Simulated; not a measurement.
**From J_ij to an ordering temperature, by hand: EuNi5As3**

Given the computed couplings of EuNi5As3, work out by hand what they imply, and check the program's own numbers.

Program: an electronic-structure code. Level of theory: PBEsol with U = 6 eV on Eu f; plane-wave spin-polarised DFT, collinear, default PAW files, exchange couplings from one run's states. Results are calculated unless marked as measured.

**What experiment says.**

“Antiferromagnetism with divalent Eu in EuNi5As3” (2017, arxiv:1701.05326) reports for EuNi5As3, orthorhombic LaCo5P3-type, by specific heat (NiAs self-flux grown crystal): ordering temperature (upper Neel temperature TN1) 7.2 K [susceptibility gives about 7.0 K].

In doubt: couplings from runs with rigid moments are approximate, which bears on exchange couplings and what follows from them.

### 1. The structure

The structure is orthorhombic, space group Cmcm (No. 63). The conventional cell has a = 3.714 Å, b = 12.100 Å, c = 11.753 Å, α = 90.00°, β = 90.00°, γ = 90.00°. Nearest to Eu lie 7 As at 3.10 to 3.37 Å and 8 Ni at 3.33 to 3.40 Å. Nearest to Ni lie 4 As at 2.26 to 2.42 Å and 5 Ni at 2.47 to 2.79 Å and 2 Eu at 3.33 Å. Nearest to Ni lie 4 As at 2.42 Å and 6 Ni at 2.47 to 2.58 Å. Ni has 4 As at 2.37 to 2.38 Å and 5 Ni at 2.48 to 2.71 Å and 2 Eu at 3.40 Å nearest. Nearest to As lie 7 Ni at 2.26 to 2.42 Å and 1 As at 3.10 Å and 2 Eu at 3.10 Å. Nearest to As lie 8 Ni at 2.36 to 3.25 Å and 3 Eu at 3.26 to 3.37 Å. Farther neighbours are not listed.

### 2. The couplings

Input file input.yaml:

```yaml
crystal:
  lattice:
    - [1.85679549, -6.0500077401, 0.0]
    - [1.85679549, 6.0500077401, 0.0]
    - [0.0, 0.0, 11.7534372902]
  atoms:
    - { symbol: Eu, position: [0.66325811, 0.33674189, 0.75], spin: 6.9 }
    - { symbol: Eu, position: [0.33674189, 0.66325811, 0.25], spin: -6.9 }
    - { symbol: Ni, position: [0.69345174, 0.30654826, 0.43347675] }
    - { symbol: Ni, position: [0.30654826, 0.69345174, 0.93347675] }
    - { symbol: Ni, position: [0.5, 0.5, 0.5] }
    - { symbol: Ni, position: [0.5, 0.5, 0.0] }
    - { symbol: Ni, position: [0.04895923, 0.95104077, 0.14445839] }
    - { symbol: Ni, position: [0.95104077, 0.04895923, 0.85554161] }
    - { symbol: Ni, position: [0.95104077, 0.04895923, 0.64445839] }
    - { symbol: Ni, position: [0.69345174, 0.30654826, 0.06652325] }
    - { symbol: Ni, position: [0.30654826, 0.69345174, 0.56652325] }
    - { symbol: Ni, position: [0.04895923, 0.95104077, 0.35554161] }
    - { symbol: As, position: [0.12108835, 0.87891165, 0.9571622] }
    - { symbol: As, position: [0.61502673, 0.38497327, 0.25] }
    - { symbol: As, position: [0.12108835, 0.87891165, 0.5428378] }
    - { symbol: As, position: [0.87891165, 0.12108835, 0.4571622] }
    - { symbol: As, position: [0.38497327, 0.61502673, 0.75] }
    - { symbol: As, position: [0.87891165, 0.12108835, 0.0428378] }
magnetization:
  spin_polarized: true
kpoints:
  mp_grid: { grid: [10, 10, 4] }
  band_path:
    path:
      - [0.0, 0.0, 0.0]
      - [0.5, 0.0, 0.0]
      - [0.5, 0.5, 0.0]
      - [0.0, 0.0, 0.0]
      - [0.0, 0.0, 0.5]
      - [0.5, 0.5, 0.5]
      - [0.0, 0.5, 0.0]
    npoints: 11
hamiltonian:
  xc: pbesol
  hubbard:
    sites: [{ species: Eu, l: f, u_eff: 6.0 }]
    projectors: ortho-atomic
scf:
  occupations: { method: fermi_dirac, width: 0.1 }
  lower_state_search: "off"
output:
  write_bands: true
  eigenstates:
    nscf_kmesh: { grid: [14, 14, 4] }
    top_band: c456
    exchange_couplings: { magnetic: [{ species: Eu }] }
checkpoint:
  read: ground.run
```

Run with:

```console
dft run input.yaml --threads 32 --pin off --max-ram 92160MiB --backend cuda --events-out ev --progress --plain --runs-dir out --max-vram 78GiB
```

Numbers of over 12 decimals in the logs are rounded to 6 here.

What it wrote:

```text
[...]
k-point 92 ↓: bands = ["-87.0238", "-87.0231", "-87.0192", "-87.0168", "-87.0160", "-87.0135", "-87.0096", "-87.0042", "-86.9926", "-86.9924", "-47.7266", "-47.7259", "-47.7174", "-47.7174", "-47.7074", "-47.7037", "-47.7007", "-47.6965", "-47.6496", "-47.6411", "-47.6160", "-47.6159", "-47.5915", "-47.5873", "-47.5819", "-47.5819", "-47.5818", "-47.5775", "-47.5745", "-47.5744", "-47.4753", "-47.4716", "-47.4716", [...]
Occupation matrices written to <dir>
[key lines of the parts left out:]
SCF converged after 3 iterations
```

The job ended after 17 min (1 × NVIDIA GB200 with 32 threads of Arm Neoverse V2, shared host; peak memory 49 GiB; 74 min of CPU time).

This run about the antiferromagnetic state, at constrained moments, gave the couplings below. The convention is E = −Σ J_ij e_i·e_j over ordered pairs of unit vectors, so every pair counts twice and J > 0 favours parallel moments. The Eu atoms that carry the moments see the same couplings, so one of them stands for all; s is +1 for neighbours whose moment is parallel in this state and −1 for opposed ones.

```
distance (Å)  neighbours z   s  J (meV)
        3.71             2  +1     1.06
        6.33             4  +1  -0.0359
        6.51             4  -1  0.00025
        7.08             2  -1  -0.0902
        7.43             2  +1   0.0401
        8.00             4  -1  0.00849
        8.22             4  +1    0.055
        8.36             4  -1  -0.0465
```

Shells beyond 8.36 Å are left out: from this cut on the running sum stays, over the next shells, within 2.5 % of the sum out to 11.2 Å, so closeness to the program's value is partly built in; the exercise shows the formula.

### 3. The molecular field

In mean field each spin sees h = 2 J₀ m along its own direction, with J₀ = Σ z s J (the 2 comes from counting each pair twice). For classical unit spins m = coth x − 1/x with x = h/k_BT, which is x/3 for small x, so order sets in at k_BT = 2 J₀/3.

| distance (Å) | z × s × J | term (meV) | running J₀ (meV) | 2 J₀/3k_B (K) |
| --- | --- | --- | --- | --- |
| 3.71 | 2 × (+1) × (1.06) | 2.12 | 2.12 | 16.4 |
| 6.33 | 4 × (+1) × (-0.0359) | -0.144 | 1.98 | 15.3 |
| 6.51 | 4 × (-1) × (0.00025) | -0.001 | 1.98 | 15.3 |
| 7.08 | 2 × (-1) × (-0.0902) | 0.180 | 2.16 | 16.7 |
| 7.43 | 2 × (+1) × (0.0401) | 0.0802 | 2.24 | 17.3 |
| 8.00 | 4 × (-1) × (0.00849) | -0.0340 | 2.20 | 17.0 |
| 8.22 | 4 × (+1) × (0.055) | 0.22 | 2.42 | 18.7 |
| 8.36 | 4 × (-1) × (-0.0465) | 0.186 | 2.61 | 20.2 |

With k_B = 0.08617 meV/K: T = 2 × 2.608 / (3 × 0.08617) = 20.2 K. The program, summing all shells, gives 19.5 K.

### 4. Outcome

- J₀ from the table: 2.61 meV
- mean-field temperature by hand: 20.2 K
- mean-field temperature of the program: 19.5 K

What this shows: The table gives J₀ = 2.61 meV and a mean-field temperature of 20.2 K, 3.4 % from the program's value. Summed by distance, the neighbours at 3.71 Å support the order most, with 2.12 meV. The negative terms, 3 of 8, work against the order and lower J₀ by 0.179 meV together. Mean field leaves out fluctuations and overshoots; the program gave no Tyablikov temperature for this state. Possible causes of the miss against experiment: mean field itself overshoots; the U used is a customary value; the cell is not a measured one.

To bear in mind: The temperatures are classical; the common factor (S+1)/S = 1.3 would raise each of them and widen every miss. In sibling runs with other settings (the kind of rotation; 1 of 1 at rigid moments) this order has 23.1 K in mean field. This exercise is set only for crystals whose listed pairs give the program's mean-field value within 4 %, so that agreement is no test of the method. Temperatures are for classical spins of fixed length. Couplings of f moments are uncertain: rigid ones can be several times the constrained ones, and both can miss. The cell is a computed entry of a database, at its computed volume; whether it is the phase that this substance takes at low temperature was not checked, so the results belong to this structure alone. The program's own search for lower states was off in the run that this rests on. The 4f shell is half filled, so it carries no orbital moment to first order.

Calculation against experiment:

| quantity | measured | mean field, by hand |
| --- | --- | --- |
| ordering temperature (K) | 7.2 | 20.2 (+180.2 %) |

Measured values from arxiv:1701.05326 (2017).

How well it matches: The ordering temperature is off by +180.2 %. Mean-field temperatures run high for given couplings and spin length. No cell relaxation is part of this session.

[Logs and program files are shortened in this print: banners, set-up blocks, solver, clock and traceback lines can be left out without a mark of their own.]

[Logs are printed without paths, hosts, clocks, repeated set-up lines and the standing remarks that a program may print on its own settings, such as how far it seeks lower states.]

[Hosts, paths, dates, database ids (printed as entryN), source tags and the programs' standing remarks are cut or masked in the printed files.]

[Where a cell is said to come from a database of computed structures, the database is the Materials Project.]
